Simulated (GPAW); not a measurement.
**Energy-loss spectra of InP at finite momentum**

What would EELS show for InP at finite q?

Method: DFT, LDA, plane-wave PAW (GPAW data sets), scalar-relativistic, RPA, finite momentum transfer, in GPAW 26.7.0.

### 1. Set-up

It takes space group Fm-3m (No. 225, cubic). The conventional cell has a = 5.710 Å, b = 5.710 Å, c = 5.710 Å, α = 90.00°, β = 90.00°, γ = 90.00°. Nearest to In lie 6 P at 2.85 Å. P has 6 In at 2.85 Å nearest. Farther neighbours are not listed.

As a file:

```cif
data_structure
_symmetry_space_group_name_H-M 'P 1'
_symmetry_Int_Tables_number 1
_cell_length_a 4.0376
_cell_length_b 4.0376
_cell_length_c 4.0376
_cell_angle_alpha 60.000
_cell_angle_beta 60.000
_cell_angle_gamma 60.000
_cell_volume 46.54
loop_
_atom_site_label
_atom_site_type_symbol
_atom_site_fract_x
_atom_site_fract_y
_atom_site_fract_z
_atom_site_occupancy
In1 In 0.00000 0.00000 0.00000 1
P2 P 0.50000 0.50000 0.50000 1
```

### 2. Ground state

First the ground state: is it a metal or has it a gap?

This step: DFT, LDA, plane-wave PAW (GPAW data sets), scalar-relativistic, ground state (GPAW 26.7.0).

gs.py

```python
from ase import Atoms
from ase.dft.bandgap import bandgap
from gpaw import GPAW, PW, FermiDirac

atoms = Atoms(['In', 'P'],
              cell=[[0.000000000000, 2.855000000000, 2.855000000000],
                    [2.855000000000, 0.000000000000, 2.855000000000],
                    [2.855000000000, 2.855000000000, 0.000000000000]],
              scaled_positions=[[0.000000000000, 0.000000000000, 0.000000000000],
                                [0.500000000000, 0.500000000000, 0.500000000000]],
              pbc=[True, True, True])
atoms.calc = GPAW(mode=PW(400), xc='LDA', kpts={'size': (7, 7, 7), 'gamma': True},
                  occupations=FermiDirac(0.05), maxiter=150, txt='gs.txt')
print('energy (eV)', atoms.get_potential_energy())
print('Fermi level (eV)', atoms.calc.get_fermi_level())
print('valence electrons', atoms.calc.get_number_of_electrons())
print('gap (eV)', bandgap(atoms.calc, output=None)[0])
print('direct gap (eV)', bandgap(atoms.calc, direct=True, output=None)[0])
atoms.calc.write('gs.gpw')
```

The run is started by

```sh
$ OMP_NUM_THREADS=1 python gs.py
```

Numbers of over 12 decimals in the logs are rounded to 6 here.

Log:

```text
__  _  _
 | _ |_)|_||  |
 |__||  | ||/\| - 26.7.0

Versions:
  Python: 3.12.14
  ASE:    3.29.0
  Numpy:  2.5.5
  Scipy:  1.18.1
  Libxc:  7.0.0

Input parameters:
  mode=PW(ecut=400.0),
  kpts=MonkhorstPack(size=(7, 7, 7), gamma=True),
  maxiter=150,
  occupations=Occupations(name='fermi-dirac', width=0.05, fixmagmom=False),
  xc=XC(name='LDA')

Diagonalizing LCAO Hamiltonian
Converting LCAO to pw mode

[...]
| band index |      eig [eV] | occ [0-2] |
|          0 |        -8.507 |     2.000 |
|        ... |               |           |
|          2 |        -8.484 |     2.000 |
|          3 |        -8.484 |     2.000 |
[...]
|         11 |        13.135 |     0.000 |
|         12 |        13.135 |     0.000 |

No gap
No difference between direct/indirect transitions

--- standard output ---
energy (eV) -9.159953
Fermi level (eV) 5.473612
valence electrons 18.0
gap (eV) 0.0
direct gap (eV) 0.0
[key lines of the parts left out:]
Converged in 8 steps
Free energy:      -9.163647
dipole moment: (-19.291697, -19.291697, -19.291697)  # |e|*Ang
```

Run time: 3.8 s. Hardware: 1 thread of Intel Xeon Platinum 8488C (Sapphire Rapids), shared host; peak memory 0.13 GiB.

Numbers from this step:

* energy: -9.160 eV
* Fermi energy: 5.474 eV
* electrons: 18

There are states at the Fermi level within the smearing, so the occupations stay smeared.

### 3. Bands for the response

At the fixed density, many empty bands are solved on the mesh of the response, since the spectrum sums over them.

This step: DFT, LDA, plane-wave PAW (GPAW data sets), scalar-relativistic, bands at fixed density (GPAW 26.7.0).

nscf.py

```python
from ase.dft.bandgap import bandgap
from gpaw import GPAW, FermiDirac

calc = GPAW('gs.gpw').fixed_density(kpts={'size': (16, 16, 16), 'gamma': True}, nbands=39, convergence={'bands': 33},
                                    occupations=FermiDirac(0.05), txt='nscf.txt')
print('gap (eV)', bandgap(calc, output=None)[0])
print('direct gap (eV)', bandgap(calc, direct=True, output=None)[0])
print('top band over the Fermi level (eV)', min(calc.get_eigenvalues(kpt=k)[32] for k in range(len(calc.get_ibz_k_points()))) - calc.get_fermi_level())
calc.write('full.gpw', mode='all')
```

The run is started by

```sh
$ OMP_NUM_THREADS=1 python nscf.py
```

Log:

```text
Diagonalizing LCAO Hamiltonian
Converting LCAO to pw mode
convergence criteria:
- Maximum integral of absolute [eigenst]ate change: 4e-08 eV^2 / valence electron
maximum number of iterations: 150

SCF iterations
|iter     |      energy | eigst |  dens |
|iter:   1||             | +3.31 |       |
|iter:   2||             | +1.77 |       |
|iter:   3||             | +0.64 |       |
[...]
|iter:  16||             | -6.79 |       |
|iter:  17||             | -7.23 |       |
|iter:  18||             | -7.73c|       |
SCF steps: 18
  __  _  _
 | _ |_)|_||  |
 |__||  | ||/\| - 26.7.0

Versions:
  Python: 3.12.14
  ASE:    3.29.0
  Numpy:  2.5.5
  Scipy:  1.18.1
  Libxc:  7.0.0

Input parameters:
  mode=PW(ecut=400.0),
  convergence={'bands': 33},
  gpts=array([20, 20, 20]),
  kpts=MonkhorstPack(size=(16, 16, 16), gamma=True),
  maxiter=150,
  nbands=39,
  occupations=Occupations(name='fermi-dirac', width=0.05, fixmagmom=False),
  parallel={},
  xc=XC(name='LDA')

--- standard output ---
gap (eV) 0.0
direct gap (eV) 0.0
top band over the Fermi level (eV) 27.079258
```

Wall time 78 s (1 thread); peak memory 0.24 GiB.

### 4. Loss at finite momentum

The inverse dielectric function at finite momentum is what electrons and inelastic X-rays measure.

This step: DFT, LDA, plane-wave PAW (GPAW data sets), scalar-relativistic, RPA, finite momentum transfer (GPAW 26.7.0).

eels.py

```python
import numpy as np
from gpaw.response.df import DielectricFunction

df = DielectricFunction('full.gpw', frequencies={'type': 'nonlinear', 'domega0': 0.03, 'omega2': 8},
                        ecut=50,
                        eta=0.1,
                        nbands=33,
                        txt='df.txt')
for i, q_c in enumerate([[0.0625000000, 0.0000000000, 0.0000000000], [0.1250000000, 0.0000000000, 0.0000000000], [0.1875000000, 0.0000000000, 0.0000000000], [0.3750000000, 0.0000000000, 0.0000000000], [0.5000000000, 0.0000000000, 0.0000000000]]):
    df.get_eels_spectrum(xc='RPA', q_c=np.array(q_c), filename=f'eels_{i}.csv')
```

The run is started by

```sh
$ OMP_NUM_THREADS=1 python eels.py
```

Log:

```text
Using integrator: PointIntegrator
NonLinearFrequencyDescriptor(from 0.000 to 49.845 eV, 465 points)
Nonperiodic BCs:  [False False False]
Using integrator: PointIntegrator
NonLinearFrequencyDescriptor(from 0.000 to 49.845 eV, 465 points)
Nonperiodic BCs:  [False False False]
Using integrator: PointIntegrator

Calculating chi0 body with:
    Ground state adapter containing:
    Number of spins: 1
    Number of kpoints: 4096
    Number of irreducible kpoints: 145
    Number of completely occupied states: 6
    Number of partially occupied states: 10

    Linear response parametrization:
    q_c: [0.0625, 0.0, 0.0]
    Number of frequency points: 465
    Planewave cutoff: 50.0
    Number of bands: 33
    Number of planewaves: 36
    Broadening (eta): 0.1

Integrating chi0 body.

Symmetries of q_c:
    Direct symmetries (Uq -> q): 6
    Indirect symmetries (TUq -> q): 0
In total 6 allowed symmetries.

816 groups of equivalent kpoints. 80.078125% reduction.

Integral kind: spectral function
```

Run time: 96 s. Hardware: 1 thread; peak memory 0.26 GiB.

Numbers from this step:

```
centre of weight of the strongest loss peak in the window : 14.39 eV
```

The loss function −Im 1/ε(q,E) has structure finer than the step of the table below, so its rows give means over 2 eV, whole bins alone (the curve runs from 0 to 26.9 eV). Peaks (eV: height): q = 0.12 Å⁻¹ 14.2: 3.07; q = 0.24 Å⁻¹ 14.2: 2.77; q = 0.36 Å⁻¹ 15.1: 2.50; q = 0.71 Å⁻¹ 16.0: 1.64, 19.1: 1.75; q = 0.95 Å⁻¹ 20.4: 2.22.

The momentum lies along (-0.58, 0.58, 0.58); shown as far as the bands summed reach, 27 eV. Table of loss function −Im 1/ε(q,E) by energy loss; means over each step:

| energy loss (eV) | q = 0.12 Å⁻¹ | q = 0.24 Å⁻¹ | q = 0.36 Å⁻¹ | q = 0.71 Å⁻¹ | q = 0.95 Å⁻¹ |
| --- | --- | --- | --- | --- | --- |
| 2 | 0.0381 | 0.0347 | 0.0312 | 0.0253 | 0.0255 |
| 4 | 0.0691 | 0.0637 | 0.0570 | 0.0568 | 0.0517 |
| 6 | 0.172 | 0.162 | 0.143 | 0.0933 | 0.0989 |
| 8 | 0.238 | 0.247 | 0.253 | 0.206 | 0.173 |
| 10 | 0.458 | 0.463 | 0.478 | 0.499 | 0.397 |
| 12 | 0.977 | 0.916 | 0.843 | 0.628 | 0.546 |
| 14 | 2.65 | 2.41 | 2.05 | 0.975 | 0.585 |
| 16 | 1.67 | 1.78 | 1.89 | 1.50 | 0.982 |
| 18 | 1.11 | 1.16 | 1.24 | 1.53 | 1.22 |
| 20 | 1.08 | 1.10 | 1.14 | 1.59 | 1.81 |
| 22 | 0.669 | 0.706 | 0.765 | 1.03 | 1.36 |
| 24 | 0.458 | 0.478 | 0.508 | 0.606 | 0.774 |

### 5. What came out

```json
{
 "centre of weight of the strongest loss peak in the window (loss at finite momentum, q = 0.12 per Å)": "14.4 eV"
}
```

In words: At q = 0.12 Å⁻¹ the loss function has distinct maxima near 14.2 eV, 18.2 eV, 19.0 eV and 19.8 eV. Heights and fine structure depend on the k-mesh and the broadening typed. The window ends at 27 eV, and stronger loss can lie above it. 

[Machine, clock and banner lines and Python warnings are left out of the logs.]

[Logs are printed without paths, hosts, clocks, repeated set-up lines and the standing remarks that a program may print on its own settings, such as how far it seeks lower states.]

[Hosts, paths, dates, database ids (printed as entryN), source tags and the programs' standing remarks are cut or masked in the printed files.]
